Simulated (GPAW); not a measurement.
# Cu2Se (Fm-3m): the Se K absorption edge

What does one-electron theory with a core hole give for the Se K edge of Cu2Se (Fm-3m)?

Method: X-ray absorption from dipole matrix elements to empty bands, plane-wave PAW LDA, in GPAW 26.7.0.

Report form: the programs' logs are mostly left out.

### 1. Starting point

Symmetry: Fm-3m, No. 225, cubic system. The conventional cell has a = 5.802 Å, b = 5.802 Å, c = 5.802 Å, α = 90.00°, β = 90.00°, γ = 90.00°. Nearest to Se lie 8 Cu at 2.51 Å. Nearest to Cu lie 4 Se at 2.51 Å. Farther neighbours and most contacts between anions are not listed.

Coordinates:

```cif
data_structure
_symmetry_space_group_name_H-M 'P 1'
_symmetry_Int_Tables_number 1
_cell_length_a 4.1026
_cell_length_b 4.1026
_cell_length_c 4.1026
_cell_angle_alpha 60.000
_cell_angle_beta 60.000
_cell_angle_gamma 60.000
_cell_volume 48.83
loop_
_atom_site_label
_atom_site_type_symbol
_atom_site_fract_x
_atom_site_fract_y
_atom_site_fract_z
_atom_site_occupancy
Se1 Se 0.00000 0.00000 0.00000 1
Cu2 Cu 0.25000 0.25000 0.25000 1
Cu3 Cu 0.75000 0.75000 0.75000 1
```

### 2. Ground state of the crystal

The ground state comes first: it tells whether the system has a gap, which decides how the excited electron is treated.

The input, scf.py:

```python
import numpy as np
from ase import Atoms
from ase.parallel import parprint, paropen
from gpaw import GPAW, PW, FermiDirac, Mixer, MixerDif, setup_paths
from gpaw.test import gen
setup_paths.insert(0, '.')
gen('Se', name='nch1s', xcname='LDA', corehole=(1, 0, 0), write_xml=True)
from gpaw.mpi import world
world.barrier()

atoms = Atoms('SeCu2',
    cell=[[0, 2.901009, 2.901009],
     [2.901009, 0, 2.901009],
     [2.901009, 2.901009, 0]],
    scaled_positions=[[0, 0, 0],
     [0.25, 0.25, 0.25],
     [0.75, 0.75, 0.75]],
    pbc=True)
atoms.calc = calc = GPAW(legacy_gpaw=True, mode=PW(430), xc='LDA', setups={0: 'nch1s'},
    kpts={'size': (7, 7, 7), 'gamma': True}, occupations=FermiDirac(0.05),
    charge=0, mixer=Mixer(0.1, 5, 50), maxiter=150,
    convergence={'density': 0.0001}, txt='scf.txt')
energy = atoms.get_potential_energy() + calc.get_reference_energy()
ef = calc.get_fermi_level()
out = dict(energy=energy, fermi=ef, forces=atoms.get_forces().tolist())
parprint(f'all-electron energy {energy:.4f} eV, Fermi level {ef:.4f} eV')
ev = np.array([[calc.get_eigenvalues(k, s) for k in range(len(calc.get_ibz_k_points()))] for s in range(calc.get_number_of_spins())])
out['homo'], out['lumo'], out['counts'] = ev[ev < ef].max(), ev[ev > ef].min(), sorted(set((ev < ef).sum((0, 2)).tolist()))
out['filled'] = (ev[:, 0] < ef).sum(1).tolist()
import json
with paropen('out.json', 'w') as f:
    json.dump(out, f)
```

Command:

```console
> OMP_NUM_THREADS=1 mpirun -n 4 gpaw python scf.py
```

Run time: 3.8 s. Hardware: 4 MPI ranks of Arm Neoverse V2, shared host; peak memory 0.17 GiB; 15 s of CPU time.

The mesh shows no gap, so the system is treated as a metal and the core electron is put at the Fermi level (neutral cell).

### 3. Spectrum without a core hole, Se atom 1

This cheap baseline ignores the attraction of the hole: it shows the absorber's empty states as they are in the ground state. The data set with a hole of occupation 0 only carries the core orbital.

The absorber has 8 Cu at 2.51 Å (cubic, site symmetry m-3m).

The input, xas.py:

```python
import numpy as np
from ase import Atoms
from ase.parallel import parprint, paropen
from gpaw import GPAW, PW, FermiDirac, Mixer, MixerDif, setup_paths
from gpaw.test import gen
setup_paths.insert(0, '.')
gen('Se', name='nch1s', xcname='LDA', corehole=(1, 0, 0), write_xml=True)
from gpaw.mpi import world
world.barrier()

atoms = Atoms('SeCu2',
    cell=[[0, 2.901009, 2.901009],
     [2.901009, 0, 2.901009],
     [2.901009, 2.901009, 0]],
    scaled_positions=[[0, 0, 0],
     [0.25, 0.25, 0.25],
     [0.75, 0.75, 0.75]],
    pbc=True)
atoms.calc = calc = GPAW(legacy_gpaw=True, mode=PW(430), xc='LDA', setups={0: 'nch1s'},
    kpts={'size': (10, 10, 10), 'gamma': True}, occupations=FermiDirac(0.1),
    charge=0, mixer=Mixer(0.1, 5, 50), maxiter=150,
    convergence={'density': 0.0001}, txt='scf.txt')
energy = atoms.get_potential_energy() + calc.get_reference_energy()
ef = calc.get_fermi_level()
out = dict(energy=energy, fermi=ef, forces=atoms.get_forces().tolist())
parprint(f'all-electron energy {energy:.4f} eV, Fermi level {ef:.4f} eV')
ev = np.array([[calc.get_eigenvalues(k, s) for k in range(len(calc.get_ibz_k_points()))] for s in range(calc.get_number_of_spins())])
out['homo'], out['lumo'], out['counts'] = ev[ev < ef].max(), ev[ev > ef].min(), sorted(set((ev < ef).sum((0, 2)).tolist()))
out['filled'] = (ev[:, 0] < ef).sum(1).tolist()

from ase.units import Ha
from gpaw.xas import dipole_matrix_elements
nb = int(calc.get_number_of_electrons() / 2) + 32
top = nb
nscf = calc.fixed_density(kpts={'size': (8, 8, 8), 'gamma': True},
    convergence={'eigenstates': 1.0}, txt='nscf.txt')
nscf.diagonalize_full_hamiltonian(nbands=nb)
cell = atoms.cell.array
ops = [cell.T @ U.T @ np.linalg.inv(cell.T) for U in nscf.wfs.kd.symmetry.op_scc]
E = np.arange(-25, 34, 0.1)
fwhm = np.interp(E, [4, 25], [2.33, 3.5])
Y, X, zero, highest = 0, 0, 1e9, 1e9
for spin in range(nscf.get_number_of_spins()):
    wfs = nscf.wfs
    A = dipole_matrix_elements(wfs.setups[0])
    eps = np.zeros((wfs.kd.nibzkpts, nb))
    d = np.zeros((3, A.shape[1], wfs.kd.nibzkpts, nb), complex)
    for kpt in wfs.kpt_u:
        if kpt.s == spin and 0 in kpt.P_ani:
            eps[kpt.k] = kpt.eps_n * Ha
            d[:, :, kpt.k] = (kpt.weight * wfs.nspins / 2) ** 0.5 * np.inner(A, kpt.P_ani[0])
    world.sum(eps)
    world.sum(d)
    T = np.einsum('amkn,bmkn->abkn', d, d.conj()).real
    T = sum(np.einsum('ai,ijkn,bj->abkn', R, T, R) for R in ops) / len(ops)
    empty = eps > ef
    zero, highest = min(zero, eps[empty].min()), min(highest, eps[:, top - 1].min())
    lines = [(eps, T, empty)] if spin == 0 else lines + [(eps, T, empty)]
for eps, T, empty in lines:
    f = np.einsum('aakn->akn', T).reshape(3, -1)
    x = eps.ravel() - zero
    w = np.interp(x, E, fwhm) / 2.35482
    g = np.exp(-0.5 * ((E[:, None] - x) / w) ** 2) / (w * (2 * np.pi) ** 0.5)
    Y = Y + (f * empty.ravel()) @ g.T
    X = X + (f * ~empty.ravel()) @ g.T
out.update(E=E.round(2).tolist(), xas=Y.tolist(), xes=X.tolist(), zero=zero, valid=highest - zero, nk=len(eps), nb=nb)
for i in range(0, len(E), 10):
    parprint(f'{E[i]:7.2f}', *(f'{v:10.3e}' for v in Y[:, i]))
import json
with paropen('out.json', 'w') as f:
    json.dump(out, f)
```

Command:

```console
> OMP_NUM_THREADS=1 mpirun -n 4 gpaw python xas.py
```

It took 21 s on 4 MPI ranks; peak memory 0.3 GiB; 85 s of CPU time.

The Se K spectrum, Se atom 1, no core hole (energy from the lowest empty level; intensity scaled to a mean of 1 over the first 20 eV):

```csv
E (eV),intensity
-2.0,0.01
-1.4,0.03
-0.8,0.08
-0.2,0.19
0.4,0.35
1.0,0.51
1.6,0.64
2.2,0.76
2.8,0.96
3.4,1.29
4.0,1.61
4.6,1.79
5.2,1.82
5.8,1.78
6.4,1.70
7.0,1.57
7.6,1.42
8.2,1.25
8.8,1.06
9.4,0.89
10.0,0.75
10.6,0.65
11.2,0.62
11.8,0.69
12.4,0.81
13.0,0.93
13.6,0.99
14.2,0.99
14.8,0.95
15.4,0.92
16.0,0.89
16.6,0.85
17.2,0.78
17.8,0.72
18.4,0.68
19.0,0.68
19.6,0.71
20.2,0.73
20.8,0.74
21.4,0.74
22.0,0.75
22.6,0.76
23.2,0.78
23.8,0.81
24.4,0.84
25.0,0.85
25.6,0.82
26.2,0.76
26.8,0.69
27.4,0.63
28.0,0.62
28.6,0.65
29.2,0.71
29.8,0.77
30.4,0.81
31.0,0.83
31.6,0.83
```

Main maxima below 30 eV (height): 5.0 eV (1.82), 13.8 eV (0.99) and 24.8 eV (0.85). A K edge sees empty p states on the absorber.

The same matrix elements for filled bands give the Se K emission of Se atom 1 (ground-state approximation; energy from the lowest empty level, largest value 1):

```csv
E (eV),emission
-24.00,0.00
-23.25,0.00
-22.50,0.00
-21.75,0.00
-21.00,0.00
-20.25,0.00
-19.50,0.00
-18.75,0.00
-18.00,0.00
-17.25,0.00
-16.50,0.00
-15.75,0.00
-15.00,0.00
-14.25,0.00
-13.50,0.00
-12.75,0.00
-12.00,0.00
-11.25,0.00
-10.50,0.00
-9.75,0.01
-9.00,0.04
-8.25,0.16
-7.50,0.40
-6.75,0.70
-6.00,0.95
-5.25,0.96
-4.50,0.66
-3.75,0.31
-3.00,0.19
-2.25,0.25
-1.50,0.35
-0.75,0.33
0.00,0.21
0.75,0.09
1.50,0.02
2.25,0.00
3.00,0.00
```

Emission maxima: -5.6 eV (1.00) and -1.2 eV (0.36).

### 4. Supercell without a hole, the energy reference

The photon energy needs a difference of total energies, so the cell and mesh of the coming hole run are first run without a hole.

scf.py: that of step 2 with these lines changed.

```diff
@@ -10,12 +10,27 @@
 
-atoms = Atoms('SeCu2',
-    cell=[[0, 2.901009, 2.901009],
-     [2.901009, 0, 2.901009],
-     [2.901009, 2.901009, 0]],
+atoms = Atoms('Se6Cu12',
+    cell=[[2.901009, 5.802018, 2.901009],
+     [5.802018, -2.901009, -2.901009],
+     [-2.901009, 5.802018, -2.901009]],
     scaled_positions=[[0, 0, 0],
-     [0.25, 0.25, 0.25],
-     [0.75, 0.75, 0.75]],
+     [0.5, 0.33333333, 0.16666667],
+     [0, 0.66666667, 0.33333333],
+     [0, 0.33333333, 0.66666667],
+     [0.5, 0.66666667, 0.83333333],
+     [0.5, 0, 0.5],
+     [0.375, 0, 0.875],
+     [0.875, 0.33333333, 0.04166667],
+     [0.375, 0.66666667, 0.20833333],
+     [0.375, 0.33333333, 0.54166667],
+     [0.875, 0.66666667, 0.70833333],
+     [0.875, 0, 0.375],
+     [0.125, 0, 0.625],
+     [0.625, 0.33333333, 0.79166667],
+     [0.125, 0.66666667, 0.95833333],
+     [0.125, 0.33333333, 0.29166667],
+     [0.625, 0.66666667, 0.45833333],
+     [0.625, 0, 0.125]],
     pbc=True)
 atoms.calc = calc = GPAW(legacy_gpaw=True, mode=PW(430), xc='LDA', setups={0: 'nch1s'},
-    kpts={'size': (7, 7, 7), 'gamma': True}, occupations=FermiDirac(0.05),
+    kpts={'size': (4, 4, 4), 'gamma': True}, occupations=FermiDirac(0.1),
     charge=0, mixer=Mixer(0.1, 5, 50), maxiter=150,
```

Command:

```console
> OMP_NUM_THREADS=1 mpirun -n 4 gpaw python scf.py
```

The job ended after 1.9 min (4 MPI ranks; peak memory 0.42 GiB).

Reference energy: -935595.187 eV with the cores included.

### 5. Spectrum with XCH, Se atom 1

The holes are 7.1 Å apart. In GPAW the data set carries the hole's charge, so charge=0 means a charged cell and charge=-1 a neutral one. The excited electron is kept in the cell, where it fills the lowest empty states and screens the hole. After the field has converged, empty bands are computed with the density fixed and the dipole matrix elements are summed.

xas.py: that of step 3 with these lines changed.

```diff
@@ -6,3 +6,3 @@
 setup_paths.insert(0, '.')
-gen('Se', name='nch1s', xcname='LDA', corehole=(1, 0, 0), write_xml=True)
+gen('Se', name='fch1s', xcname='LDA', corehole=(1, 0, 1), write_xml=True)
 from gpaw.mpi import world
@@ -10,13 +10,28 @@
 
-atoms = Atoms('SeCu2',
-    cell=[[0, 2.901009, 2.901009],
-     [2.901009, 0, 2.901009],
-     [2.901009, 2.901009, 0]],
+atoms = Atoms('Se6Cu12',
+    cell=[[2.901009, 5.802018, 2.901009],
+     [5.802018, -2.901009, -2.901009],
+     [-2.901009, 5.802018, -2.901009]],
     scaled_positions=[[0, 0, 0],
-     [0.25, 0.25, 0.25],
-     [0.75, 0.75, 0.75]],
+     [0.5, 0.33333333, 0.16666667],
+     [0, 0.66666667, 0.33333333],
+     [0, 0.33333333, 0.66666667],
+     [0.5, 0.66666667, 0.83333333],
+     [0.5, 0, 0.5],
+     [0.375, 0, 0.875],
+     [0.875, 0.33333333, 0.04166667],
+     [0.375, 0.66666667, 0.20833333],
+     [0.375, 0.33333333, 0.54166667],
+     [0.875, 0.66666667, 0.70833333],
+     [0.875, 0, 0.375],
+     [0.125, 0, 0.625],
+     [0.625, 0.33333333, 0.79166667],
+     [0.125, 0.66666667, 0.95833333],
+     [0.125, 0.33333333, 0.29166667],
+     [0.625, 0.66666667, 0.45833333],
+     [0.625, 0, 0.125]],
     pbc=True)
-atoms.calc = calc = GPAW(legacy_gpaw=True, mode=PW(430), xc='LDA', setups={0: 'nch1s'},
-    kpts={'size': (10, 10, 10), 'gamma': True}, occupations=FermiDirac(0.1),
-    charge=0, mixer=Mixer(0.1, 5, 50), maxiter=150,
+atoms.calc = calc = GPAW(legacy_gpaw=True, mode=PW(430), xc='LDA', setups={0: 'fch1s'},
+    kpts={'size': (4, 4, 4), 'gamma': True}, occupations=FermiDirac(0.1),
+    charge=-1, mixer=Mixer(0.1, 5, 50), maxiter=150,
     convergence={'density': 0.0001}, txt='scf.txt')
@@ -32,10 +47,9 @@
 from gpaw.xas import dipole_matrix_elements
-nb = int(calc.get_number_of_electrons() / 2) + 32
-top = nb
-nscf = calc.fixed_density(kpts={'size': (8, 8, 8), 'gamma': True},
-    convergence={'eigenstates': 1.0}, txt='nscf.txt')
-nscf.diagonalize_full_hamiltonian(nbands=nb)
+nb = int(calc.get_number_of_electrons() / 2) + 177
+top, nb = nb, nb + 8 + nb // 12
+nscf = calc.fixed_density(kpts={'size': (4, 5, 5), 'gamma': True}, nbands=nb,
+    convergence={'bands': top, 'eigenstates': 1e-5}, maxiter=60, txt='nscf.txt')
 cell = atoms.cell.array
 ops = [cell.T @ U.T @ np.linalg.inv(cell.T) for U in nscf.wfs.kd.symmetry.op_scc]
-E = np.arange(-25, 34, 0.1)
+E = np.arange(-6, 34, 0.1)
 fwhm = np.interp(E, [4, 25], [2.33, 3.5])
```

Command:

```console
> OMP_NUM_THREADS=1 mpirun -n 4 gpaw python xas.py
```

Run time: 9.8 min. Hardware: 4 MPI ranks; peak memory 0.84 GiB; 39 min of CPU time.

The Se K spectrum, Se atom 1, excited-electron core hole (neutral cell) (energy from the lowest empty level; intensity scaled to a mean of 1 over the first 20 eV):

```csv
E (eV),intensity
-2.0,0.01
-1.5,0.04
-1.0,0.11
-0.5,0.23
0.0,0.39
0.5,0.58
1.0,0.76
1.5,0.96
2.0,1.21
2.5,1.52
3.0,1.82
3.5,2.00
4.0,2.02
4.5,1.88
5.0,1.69
5.5,1.52
6.0,1.38
6.5,1.27
7.0,1.15
7.5,1.02
8.0,0.87
8.5,0.74
9.0,0.64
9.5,0.58
10.0,0.57
10.5,0.60
11.0,0.67
11.5,0.77
12.0,0.85
12.5,0.92
13.0,0.96
13.5,0.96
14.0,0.95
14.5,0.92
15.0,0.88
15.5,0.82
16.0,0.77
16.5,0.73
17.0,0.70
17.5,0.69
18.0,0.69
18.5,0.71
19.0,0.72
19.5,0.74
20.0,0.75
20.5,0.76
21.0,0.77
21.5,0.78
22.0,0.80
22.5,0.82
23.0,0.85
23.5,0.86
24.0,0.86
24.5,0.84
25.0,0.80
25.5,0.76
26.0,0.72
26.5,0.69
27.0,0.67
27.5,0.68
28.0,0.70
28.5,0.74
29.0,0.79
29.5,0.84
30.0,0.87
30.5,0.90
31.0,0.91
31.5,0.91
```

Main maxima below 30 eV (height): 3.8 eV (2.03), 13.4 eV (0.96) and 23.6 eV (0.86). 

### 6. Spectrum with HCH, Se atom 1

The holes are 7.1 Å apart. The data set carries half a charge, which charge=0 leaves uncompensated but for the background. Half a hole is Slater's transition state, a compromise that weakens the attraction. After the field has converged, empty bands are computed with the density fixed and the dipole matrix elements are summed.

Changed against the first core-hole run: core hole from full to half.

xas.py: that of step 5 with these lines changed.

```diff
@@ -6,3 +6,3 @@
 setup_paths.insert(0, '.')
-gen('Se', name='fch1s', xcname='LDA', corehole=(1, 0, 1), write_xml=True)
+gen('Se', name='hch1s', xcname='LDA', corehole=(1, 0, 0.5), write_xml=True)
 from gpaw.mpi import world
@@ -33,5 +33,5 @@
     pbc=True)
-atoms.calc = calc = GPAW(legacy_gpaw=True, mode=PW(430), xc='LDA', setups={0: 'fch1s'},
+atoms.calc = calc = GPAW(legacy_gpaw=True, mode=PW(430), xc='LDA', setups={0: 'hch1s'},
     kpts={'size': (4, 4, 4), 'gamma': True}, occupations=FermiDirac(0.1),
-    charge=-1, mixer=Mixer(0.1, 5, 50), maxiter=150,
+    charge=0, mixer=Mixer(0.1, 5, 50), maxiter=150,
     convergence={'density': 0.0001}, txt='scf.txt')
```

Run time: 9.7 min. Hardware: 4 MPI ranks; peak memory 0.84 GiB.

| E (eV) | first run | this run |
| --- | --- | --- |
| -2.0 | 0.01 | 0.01 |
| -1.0 | 0.11 | 0.07 |
| 0.0 | 0.39 | 0.27 |
| 1.0 | 0.76 | 0.56 |
| 2.0 | 1.21 | 0.83 |
| 3.0 | 1.82 | 1.27 |
| 4.0 | 2.02 | 1.82 |
| 5.0 | 1.69 | 1.93 |
| 6.0 | 1.38 | 1.67 |
| 7.0 | 1.15 | 1.43 |
| 8.0 | 0.87 | 1.18 |
| 9.0 | 0.64 | 0.87 |
| 10.0 | 0.57 | 0.65 |
| 11.0 | 0.67 | 0.61 |
| 12.0 | 0.85 | 0.74 |
| 13.0 | 0.96 | 0.91 |
| 14.0 | 0.95 | 0.97 |
| 15.0 | 0.88 | 0.94 |
| 16.0 | 0.77 | 0.85 |
| 17.0 | 0.70 | 0.75 |
| 18.0 | 0.69 | 0.70 |
| 19.0 | 0.72 | 0.70 |
| 20.0 | 0.75 | 0.72 |
| 21.0 | 0.77 | 0.74 |
| 22.0 | 0.80 | 0.76 |
| 23.0 | 0.85 | 0.80 |
| 24.0 | 0.86 | 0.84 |
| 25.0 | 0.80 | 0.83 |
| 26.0 | 0.72 | 0.76 |
| 27.0 | 0.67 | 0.68 |
| 28.0 | 0.70 | 0.65 |
| 29.0 | 0.79 | 0.70 |
| 30.0 | 0.87 | 0.79 |
| 31.0 | 0.91 | 0.86 |

The scaled spectrum changes by 18 % r.m.s. A shift of +0.8 eV leaves 5 %. The highest intensity below 24 eV goes from 3.8 eV (2.03) to 4.6 eV (1.95).

### 7. Cell without a hole, the energy reference

The cell and mesh change for the next run, so it gets a reference energy of its own.

The input, scf.py:

```python
import numpy as np
from ase import Atoms
from ase.parallel import parprint, paropen
from gpaw import GPAW, PW, FermiDirac, Mixer, MixerDif, setup_paths
from gpaw.test import gen
setup_paths.insert(0, '.')
gen('Se', name='nch1s', xcname='LDA', corehole=(1, 0, 0), write_xml=True)
from gpaw.mpi import world
world.barrier()

atoms = Atoms('SeCu2',
    cell=[[0, 2.901009, 2.901009],
     [2.901009, 0, 2.901009],
     [2.901009, 2.901009, 0]],
    scaled_positions=[[0, 0, 0],
     [0.25, 0.25, 0.25],
     [0.75, 0.75, 0.75]],
    pbc=True)
atoms.calc = calc = GPAW(legacy_gpaw=True, mode=PW(430), xc='LDA', setups={0: 'nch1s'},
    kpts={'size': (7, 7, 7), 'gamma': True}, occupations=FermiDirac(0.1),
    charge=0, mixer=Mixer(0.1, 5, 50), maxiter=150,
    convergence={'density': 0.0001}, txt='scf.txt')
energy = atoms.get_potential_energy() + calc.get_reference_energy()
ef = calc.get_fermi_level()
out = dict(energy=energy, fermi=ef, forces=atoms.get_forces().tolist())
parprint(f'all-electron energy {energy:.4f} eV, Fermi level {ef:.4f} eV')
ev = np.array([[calc.get_eigenvalues(k, s) for k in range(len(calc.get_ibz_k_points()))] for s in range(calc.get_number_of_spins())])
out['homo'], out['lumo'], out['counts'] = ev[ev < ef].max(), ev[ev > ef].min(), sorted(set((ev < ef).sum((0, 2)).tolist()))
out['filled'] = (ev[:, 0] < ef).sum(1).tolist()
import json
with paropen('out.json', 'w') as f:
    json.dump(out, f)
```

Command:

```console
> OMP_NUM_THREADS=1 mpirun -n 4 gpaw python scf.py
```

Wall time 3.9 s (4 MPI ranks); peak memory 0.17 GiB; 15 s of CPU time.

[end of part 1 of 2]

[Logs are printed without paths, hosts, clocks, repeated set-up lines and the standing remarks that a program may print on its own settings, such as how far it seeks lower states.]

[Hosts, paths, dates, database ids (printed as entryN), source tags and the programs' standing remarks are cut or masked in the printed files.]

[Lists of maxima count a maximum above −3 eV only where it reaches 4 % of the highest in the window and stands out from its surroundings by 2 % of it (1.5 % where it reaches 55 %); shoulders and weaker maxima are passed over, and of the rest the first, up to two pre-edge ones and the few strongest are named.]
